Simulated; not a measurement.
# The complex B_C-B_C in C (Fd-3m) at charge −1

How does the lattice of C (Fd-3m) respond to B_C-B_C at charge −1, and which states lie at the filling edge? The model is a cell of 216 host atoms with 2 B put on sites of the host.

Method: plane-wave PAW DFT, LDA; relaxation and single points of a defect supercell at fixed charge in a uniform background.

### Step 1. Starting point

The cell holds 216 atoms: 214 C and 2 B. Cell: a = 10.595 Å, b = 10.595 Å, c = 10.595 Å, α = 90.0°, β = 90.0°, γ = 90.0°. It derives from C (space group Fd-3m). Nearest the centre at fractional (0.375, 0.375, 0.375): B105 at 0.76 Å, B109 at 0.76 Å, C16 at 1.92 Å, C107 at 1.92 Å, C106 at 1.92 Å, C31 at 1.92 Å, C78 at 1.92 Å, C108 at 1.92 Å. The cell carries charge −1.

Screening for the image-charge correction: ε∞ = 5.87, ε0 = 5.87, from a response run on this crystal (DFPT, PBEsol) at that run's own cell.

The cell's shortest repeat is 10.6 Å.

The total moment is held at 1 μB.

### Step 2. Relaxing the atoms, LDA

Each atom starts 0.05 Å or so off its site in a random direction: a symmetric start keeps its symmetry, and would miss off-centre moves and Jahn–Teller distortions. Forces are taken at the zone centre alone. The cell holds 1 electron more than the neutral one, with a uniform background that keeps it neutral on the whole. The electron count is odd, so at least one spin is unpaired; this run locks the moment at 1 μB.

qm1_M1.relax_smeared/input.yaml

```yaml
crystal:
  lattice:
    - [3.53172939, 0.0, 0.0]
    - [0.0, 3.53172939, 0.0]
    - [0.0, 0.0, 3.53172939]
  atoms:
    - { symbol: C, position: [0.0, 0.0, 0.0] }
    - { symbol: C, position: [0.0, 0.5, 0.5] }
    - { symbol: C, position: [0.5, 0.0, 0.5] }
    - { symbol: C, position: [0.5, 0.5, 0.0] }
    - { symbol: C, position: [0.25, 0.25, 0.25] }
    - { symbol: C, position: [0.25, 0.75, 0.75] }
    - { symbol: C, position: [0.75, 0.25, 0.75] }
    - { symbol: C, position: [0.75, 0.75, 0.25] }
  supercell: [3, 3, 3]
  defects:
    - { substitution: { at: 108, symbol: B } }
    - { substitution: { at: 104, symbol: B } }
total_charge: -1
basis:
  ecutwfc: 420
  xc_grid: 2
hamiltonian:
  xc: lda
kpoints:
  mp_grid: { grid: [1, 1, 1] }
magnetization:
  spin_polarized: true
  initial_magnetization: 1
  spin_locking: { lock_magnetization: hard }
scf:
  occupations: { method: fermi_dirac, width: 0.01 }
  max_iter: 80
output:
  forces: true
  charged_corrections:
    epsilon: 5.87
    static_epsilon: 5.87
    defect_position: [0.375, 0.375, 0.375]
relax:
  f_tol: 0.01
  max_steps: 80
  random_displacement: { amplitude: 0.05, seed: 8510 }
checkpoint:
  write: "../qm1_M1.relax_smeared.run"
  compress: false
  write_wavefunctions: true
  write_every: 100000
```

Command:

```sh
> dft run input.yaml --threads 4 --pin off --max-ram 14131MiB --backend cpu --events-out ev --progress --plain --runs-dir out
```

Numbers of over 12 decimals in the logs are rounded to 6 here.

Log:

```text
[... repeated set-up lines and file paths are left out, and long positions are rounded to six places ...]
Engine: dft, aarch64-unknown-linux-gnu
Pseudopotentials: kind: paw
Pseudopotential: C, paw, valence charge 4, recommended cutoff 420 eV (normal), C.paw
Pseudopotential: B, paw, valence charge 3, recommended cutoff 420 eV (normal), B.paw
Functional definition: SPW92
  exchange = slater_x
  correlation = pw_c
Crystal: 216 atoms, lattice volume = 1189.395 Å³
Basis set: ecut = 420 eV, 23127 PW (Γ), exchange–correlation on 144×144×144 points (8 copies of the dense FFT grid, shifted against one another)
Bands: 648, of which v1, the nominal top of the filled ones, is band 432 counted from 1 (431 counted from 0)
Symmetry: 1 space group operations
k-points: 1
Non-local potential: C, projectors of the file, l = 0: 2, l = 1: 2, l = 2: 1
Non-local potential: B, projectors of the file, l = 0: 2, l = 1: 2, l = 2: 1
PAW form: soft (Blöchl's): semilocal exchange-correlation on the pseudo side does not see the compensation charge
PAW frozen core: C, regenerated for the run's functional, and the local potential with it (the file was generated under x = pbe(κ = 0.804, μ = 0.219515), c = pbe(β = 0.066725))
PAW frozen core: B, regenerated for the run's functional, and the local potential with it (the file was generated under x = pbe(κ = 0.804, μ = 0.219515), c = pbe(β = 0.066725))
PAW one-centre angular grid: C, 110 points (default); XC on 64 Gauss nodes
PAW one-centre angular grid: B, 110 points (default); XC on 64 Gauss nodes
Initial density: superposition of atomic densities (chi_scale 0.1, normalization cell, long waves kept (reshape's long-wave potential 0.24 eV rms))
Starting moments: Σ|m| = 1 μB on 216 of 216 sites
Initial wavefunctions: pseudopotential atomic-orbital guess
Functional: x = slater, c = lda
SCF iter   1: F=—  HF=-52348.173505 eV  |F-HF|=—  |Δ(HF+E_count)|=         —  Δρ=7.61e-2 (↑7.61e-2 ↓7.56e-2)  dr2=2.22e2  dr2_m=4.94e-3  M=1.000 μB ∫|m|=1.003 μB  β_m=0.30  ethr=3.10e-3  ⟨swp⟩=5.0  Hψ=5280  notcnv=0  defer=220
preconditioner: auto → Resta (q_TF=auto, 2.586 Å⁻¹)  ε∞=4.3  [insulator: Δε(μ)=0.113 eV  Ē_g=17.314 eV  σ=0.010 eV  W_gap=0.99  n_scr=364 (ndim 8)  ℏωp=31.6 eV  f_vac=0.000  D(μ)=0.71/eV (n_scr^D=0)  ε∞_Penn≈4.3]
spin=Collinear: Resta preconditioning applied to the charge; magnetization (m = ρ↑ − ρ↓) channel mixes plain (no charge-response kernel on spin).
SCF iter   2: F=—  HF=-52310.801152 eV  |F-HF|=—  |Δ(HF+E_count)|=    3.74e1  Δρ=5.49e-2 (↑5.49e-2 ↓5.45e-2)  dr2=1.14e2  dr2_m=2.61e-3  M=1.000 μB ∫|m|=1.009 μB  β_m=0.65  ethr=3.10e-3  ⟨swp⟩=2.0  Hψ=1964  notcnv=0  defer=420
SCF iter   3: F=—  HF=-52268.564354 eV  |F-HF|=—  |Δ(HF+E_count)|=    4.22e1  Δρ=9.14e-3 (↑4.40e-3 ↓9.14e-3)  dr2=3.03e0  dr2_m=1.50e-1  M=1.000 μB ∫|m|=1.050 μB  β_m=0.82  ethr=3.10e-3  ⟨swp⟩=3.0  Hψ=1770  notcnv=0  defer=420
SCF iter   4: F=—  HF=-52268.470703 eV  |F-HF|=—  |Δ(HF+E_count)|=   9.37e-2  Δρ=6.17e-3 (↑2.30e-3 ↓6.17e-3)  dr2=1.87e0  dr2_m=6.70e-2  M=1.000 μB ∫|m|=1.053 μB  β_m=0.68  ethr=3.51e-4  ⟨swp⟩=3.0  Hψ=2133  notcnv=0  defer=420
SCF iter   5: F=—  HF=-52268.195872 eV  |F-HF|=—  |Δ(HF+E_count)|=   2.75e-1  Δρ=1.38e-3 (↑8.39e-4 ↓1.38e-3)  dr2=7.22e-2  dr2_m=2.46e-3  M=1.000 μB ∫|m|=1.048 μB  β_m=0.84  ethr=2.17e-4  ⟨swp⟩=2.5  Hψ=1437  notcnv=0  defer=420
SCF iter   6: F=—  HF=-52268.189107 eV  |F-HF|=—  |Δ(HF+E_count)|=   6.76e-3  Δρ=3.69e-4 (↑1.86e-4 ↓3.69e-4)  dr2=6.87e-3  dr2_m=2.44e-4  M=1.000 μB ∫|m|=1.057 μB  β_m=0.77  ethr=8.37e-6  ⟨swp⟩=2.5  Hψ=1812  notcnv=0  defer=420
SCF iter   7: F=—  HF=-52268.188210 eV  |F-HF|=—  |Δ(HF+E_count)|=   8.97e-4  Δρ=1.07e-4 (↑3.01e-5 ↓1.07e-4)  dr2=2.90e-4  dr2_m=2.84e-5  M=1.000 μB ∫|m|=1.058 μB  β_m=0.83  ethr=7.96e-7  ⟨swp⟩=2.0  Hψ=1325  notcnv=0  defer=420
SCF iter   8: F=—  HF=-52268.190118 eV  |F-HF|=—  |Δ(HF+E_count)|=   1.91e-3  Δρ=2.72e-5 (↑1.27e-5 ↓2.72e-5)  dr2=1.59e-5  dr2_m=1.67e-6  M=1.000 μB ∫|m|=1.057 μB  β_m=0.89  ethr=3.36e-8  ⟨swp⟩=2.0  Hψ=1346  notcnv=0  defer=420
SCF iter   9: F=—  HF=-52268.190118 eV  |F-HF|=—  |Δ(HF+E_count)|=   8.78e-7  Δρ=5.29e-6 (↑3.61e-6 ↓5.29e-6)  dr2=9.78e-7  dr2_m=4.61e-8  M=1.000 μB ∫|m|=1.057 μB  β_m=0.81  ethr=2.90e-10  ⟨swp⟩=3.5  Hψ=3056  notcnv=0
SCF iter  10: F=-52268.190117 eV  HF=-52268.190117 eV  |F-HF|=4.22e-9  |Δ(HF+E_count)|=   1.73e-7  Δρ=5.66e-7 (↑5.66e-7 ↓4.64e-7)  dr2=7.47e-9  dr2_m=5.38e-10  M=1.000 μB ∫|m|=1.057 μB  ethr=1.13e-10  ⟨swp⟩=2.5  Hψ=2220  notcnv=0
SCF 1 converged in 10 iterations: F = -52268.190117 eV  dr2 = 7.47e-9
  greatest PAW one-centre occupation: 0.655 electrons in one spin orbital (limit 2), on the C atom at site 106 (counted from 0), in its partial waves of l = 0
relax step   1: F+E_penalty+E_count = -52268.19011744 eV  Δ(F+E_penalty+E_count) = +0.000e0 eV  max|allowed force component| = 4.692e0 eV/Å  Δτ_max = 0.0000 Å  (10 SCF iters, dr2 threshold 2.50e-6 eV, accepted)
[... the SCF cycles and remarks between the steps are left out from here to the last step ...]
relax step   2: F+E_penalty+E_count = -52279.01768573 eV  Δ(F+E_penalty+E_count) = -1.083e1 eV  max|allowed force component| = 2.399e0 eV/Å  Δτ_max = 0.0659 Å  (6 SCF iters, dr2 threshold 1.00e-4 eV, accepted)
relax step   3: F+E_penalty+E_count = -52281.68176787 eV  Δ(F+E_penalty+E_count) = -2.664e0 eV  max|allowed force component| = 3.203e-1 eV/Å  Δτ_max = 0.0710 Å  (5 SCF iters, dr2 threshold 1.00e-4 eV, accepted)
relax step   4: F+E_penalty+E_count = -52281.70114293 eV  Δ(F+E_penalty+E_count) = -1.938e-2 eV  max|allowed force component| = 4.474e-2 eV/Å  Δτ_max = 0.0145 Å  (5 SCF iters, dr2 threshold 6.41e-6 eV, accepted)
relax step   5: F+E_penalty+E_count = -52281.70150793 eV  Δ(F+E_penalty+E_count) = -3.650e-4 eV  max|allowed force component| = 9.214e-3 eV/Å  Δτ_max = 0.0021 Å  (4 SCF iters, dr2 threshold 1.25e-7 eV, accepted)
iter 1 solved again at ethr=7.07e-12 eV; its pass at ethr=3.10e-3 eV (dr2=6.10e-8 eV) is discarded
SCF iter   1: F=—  HF=-52281.701508 eV  |F-HF|=—  |Δ(HF+E_count)|=         —  Δρ=1.43e-6 (↑1.43e-6 ↓1.37e-6)  dr2=6.10e-8  dr2_m=2.95e-10  M=1.000 μB ∫|m|=1.051 μB  β_m=0.30  ethr=7.07e-12  ⟨swp⟩=1.0  Hψ=3600  notcnv=0  defer=420
SCF iter   2: F=-52281.701508 eV  HF=-52281.701508 eV  |F-HF|=1.20e-8  |Δ(HF+E_count)|=   7.10e-9  Δρ=1.01e-6 (↑1.01e-6 ↓9.74e-7)  dr2=2.92e-8  dr2_m=1.68e-10  M=1.000 μB ∫|m|=1.051 μB  ethr=7.07e-12  ⟨swp⟩=2.0  Hψ=2133  notcnv=0
SCF 6 converged in 2 iterations: F = -52281.701508 eV  dr2 = 2.92e-8
relax step   6: F+E_penalty+E_count = -52281.70150794 eV  Δ(F+E_penalty+E_count) = -1.008e-8 eV  max|allowed force component| = 9.194e-3 eV/Å  Δτ_max = 0.0000 Å  (2 SCF iters, accepted)
NSCF: frozen V_eff on 1 k-points
the band table was solved once a step of the walk had ended and its energy, with any forces and stress, was formed, with the checks that follow a solve (5230 applications of the Hamiltonian). They found nothing against the state; [...]
SCF converged after 2 iterations
Magnetization: 1.0000 μB (432.0000 up, 431.0000 down)
Absolute magnetization: 1.0517 μB (∫|ρ↑−ρ↓|, with the PAW one-centre terms)
Spin contamination: 0.0009 ħ² per cell (⟨S²⟩ above its minimum at these occupations)
Per-site moments (μB) at R_I (Å): [(0.00109965, 0.630572), (0.00205129, 0.630693), (0.0020507, 0.630670), [... 213 left out ...]
Free energy (F): -52281.701508 eV
Harris-Foulkes:  -52281.701508 eV  (|F-HF|=1.20e-8)
Internal energy: -52281.701508 eV  (E = F + TS)
E sigma→0 (E₀):  -52281.701508 eV
Fermi energy:    14.550498 (↑ 16.023646, ↓ 14.265306) eV
--- Per-component energies (eV) ---
  E_band       = 3903.305999
  E_kinetic    = 20113.828093
  E_local      = -13214.518073  (includes V_loc(G=0)·N_el)
  E_nonlocal   = 6000.512305
  E_hartree    = 2850.786814
  E_xc         = -10484.332405
  E_vxc        = -13050.949480  (∫ρ·V_xc dr)
  E_paw        = -19806.899832  (= ΣΔE_a)
  E_vpaw       = -1647.142546  (= ΣTr[D̂ρ^β])
  E_aug_tail   = 0.001831  (compensation charges beyond the density's cutoff)
  E_ewald      = -37754.618065
  E_core_change = 13.537824  (= ΣΔE_core)
  E_smearing   = -0.000000  (= −TS)
  E_closure    = -0.000000  (closes the sum)
  E_deformation_potential = -22.236273  (in the stress; not in F)
  Σ components = -52281.701508   (vs F -52281.701508, Δ=0.00e0)
--- Forces (eV/Å), atoms counted from 1 ---
  atom   1  C      0.00058730    -0.00020499     0.00025901
  atom   2  C      0.00226575     0.00095066    -0.00005129
  [... 13 atoms left out ...]
  atom  16  C     -0.00155346     0.00165913    -0.00213673
  [... 14 atoms left out ...]
  atom  31  C     -0.00061351    -0.00459805    -0.00025873
  [... 46 atoms left out ...]
  atom  78  C     -0.00800012     0.00139315     0.00031088
  [... 5 atoms left out ...]
  atom  84  C      0.00127805     0.00223712    -0.00142726
  [... 3 atoms left out ...]
  atom  88  C     -0.00279706    -0.00064615    -0.00267865
  [... 16 atoms left out ...]
  atom 105  B      0.00171470    -0.00267185     0.00143663
  atom 106  C      0.00575862    -0.00405491     0.00565474
  atom 107  C     -0.00120855     0.00691528     0.00279521
  atom 108  C      0.00394340    -0.00182436    -0.00073859
  atom 109  B     -0.00057336     0.00919342    -0.00602315
  [... 107 atoms left out ...]
  max |Σ_I F_I| component: 3.59e-5 eV/Å
--- Charged-cell corrections in eV (Makov–Payne, q = -1.000 e, ε = 5.870) ---
  F (periodic)     = -52281.701508  (uncorrected; the corrections below are reported, never added to it)
  E_corr1          = +0.328458  (monopole, q²α_M/2εL)
  F Makov-Payne    = -52281.373050  (F + E_corr1; no measured alignment; for a localised charge, not one spread in a band: unchecked)
  no potential alignment in this run, which stands beside a crystal: run the host's input off dft write-host-input, and read the two finished runs by dft place-levels (neither reads a slab, a wire or a sheet, whose cell leaves a vacuum)
--- Band table (eV) ---
  k-point 0 ↑: bands = ["-8.1775", "-7.1786", "-7.1785", "-7.1424", [... 640 left out ...] "24.3717", "24.3916", "24.3920", "24.3924"]
  k-point 0 ↓: bands = ["-8.1750", "-7.1768", "-7.1768", "-7.1408", [... 640 left out ...] "24.3746", "24.3934", "24.3945", "24.3948"]
--- Relaxed structure (6 steps of the walk, 6 accepted, 0 SCFs on fresh bases) ---
  F+E_penalty+E_count = -52281.70150794 eV   max|allowed force component| = 9.194e-3 eV/Å
  atoms:
    - { symbol: C, position: [0.000256, 2.2065994432212543e-5, 0.000189] }
    - { symbol: C, position: [0.000288, 0.166731, 0.166900] }
    [... 13 atoms left out ...]
    - { symbol: C, position: [0.248165, 0.247924, 0.420359] }
    [... 14 atoms left out ...]
    - { symbol: C, position: [0.248163, 0.420207, 0.248100] }
    [... 46 atoms left out ...]
    - { symbol: C, position: [0.420452, 0.247931, 0.248108] }
    [... 5 atoms left out ...]
    - { symbol: C, position: [0.501245, 0.165728, 0.332894] }
    [... 3 atoms left out ...]
    - { symbol: C, position: [0.584417, 0.248886, 0.417360] }
    [... 16 atoms left out ...]
    - { symbol: B, position: [0.328127, 0.327903, 0.328062] }
    - { symbol: C, position: [0.329927, 0.501977, 0.502109] }
    - { symbol: C, position: [0.502220, 0.329681, 0.502131] }
    - { symbol: C, position: [0.502202, 0.501975, 0.329886] }
    - { symbol: B, position: [0.422244, 0.421976, 0.422180] }
    [... 107 atoms left out ...]
```

Wall time 4.2 min (4 threads of Arm Neoverse V1, shared host); peak memory 4.4 GiB; 16 min of CPU time.

Step by step:

| step | energy less that of the first step (eV) | largest force component (eV/Å) |
| --- | --- | --- |
| 1 | 0.0000 | 4.6916 |
| 2 | -10.8276 | 2.3988 |
| 3 | -13.4917 | 0.3203 |
| 4 | -13.5110 | 0.0447 |
| 5 | -13.5114 | 0.0092 |
| 6 | -13.5114 | 0.0092 |

The atoms that moved most (Å, from the sites as typed, ahead of the random displacement, the mean shift of all atoms taken out):

| atom | dx | dy | dz | length |
| --- | --- | --- | --- | --- |
| B105 | -0.057 | -0.057 | -0.057 | 0.099 |
| B109 | 0.057 | 0.057 | 0.057 | 0.099 |
| C107 | 0.022 | -0.038 | 0.021 | 0.049 |
| C78 | 0.038 | -0.021 | -0.021 | 0.049 |
| C31 | -0.021 | 0.038 | -0.021 | 0.049 |
| C16 | -0.021 | -0.021 | 0.038 | 0.049 |
| C106 | -0.038 | 0.021 | 0.021 | 0.049 |
| C108 | 0.021 | 0.021 | -0.038 | 0.048 |

The largest force component ends at 0.0092 eV/Å, within the tolerance of 0.01 eV/Å. The energy fell by 13.51 eV, counted from the randomly displaced start.

Neighbours of the ideal centre at the end:

| atom | distance (Å) |
| --- | --- |
| B105 | 0.862 |
| B109 | 0.865 |
| C31 | 1.960 |
| C16 | 1.962 |
| C106 | 1.963 |
| C78 | 1.963 |
| C108 | 1.963 |
| C107 | 1.965 |

[end of part 1 of 2]

[Logs are printed without paths, hosts, clocks, repeated set-up lines and the standing remarks that a program may print on its own settings, such as how far it seeks lower states.]

[Hosts, paths, dates, database ids (printed as entryN), source tags and the programs' standing remarks are cut or masked in the printed files.]

[A defect's name tells the site on which it was built; relaxed atoms can leave that site.]

[For some hosts the program warned that the k-mesh of the response run may be too coarse for force constants and the static dielectric constant; such warnings are not shown here.]
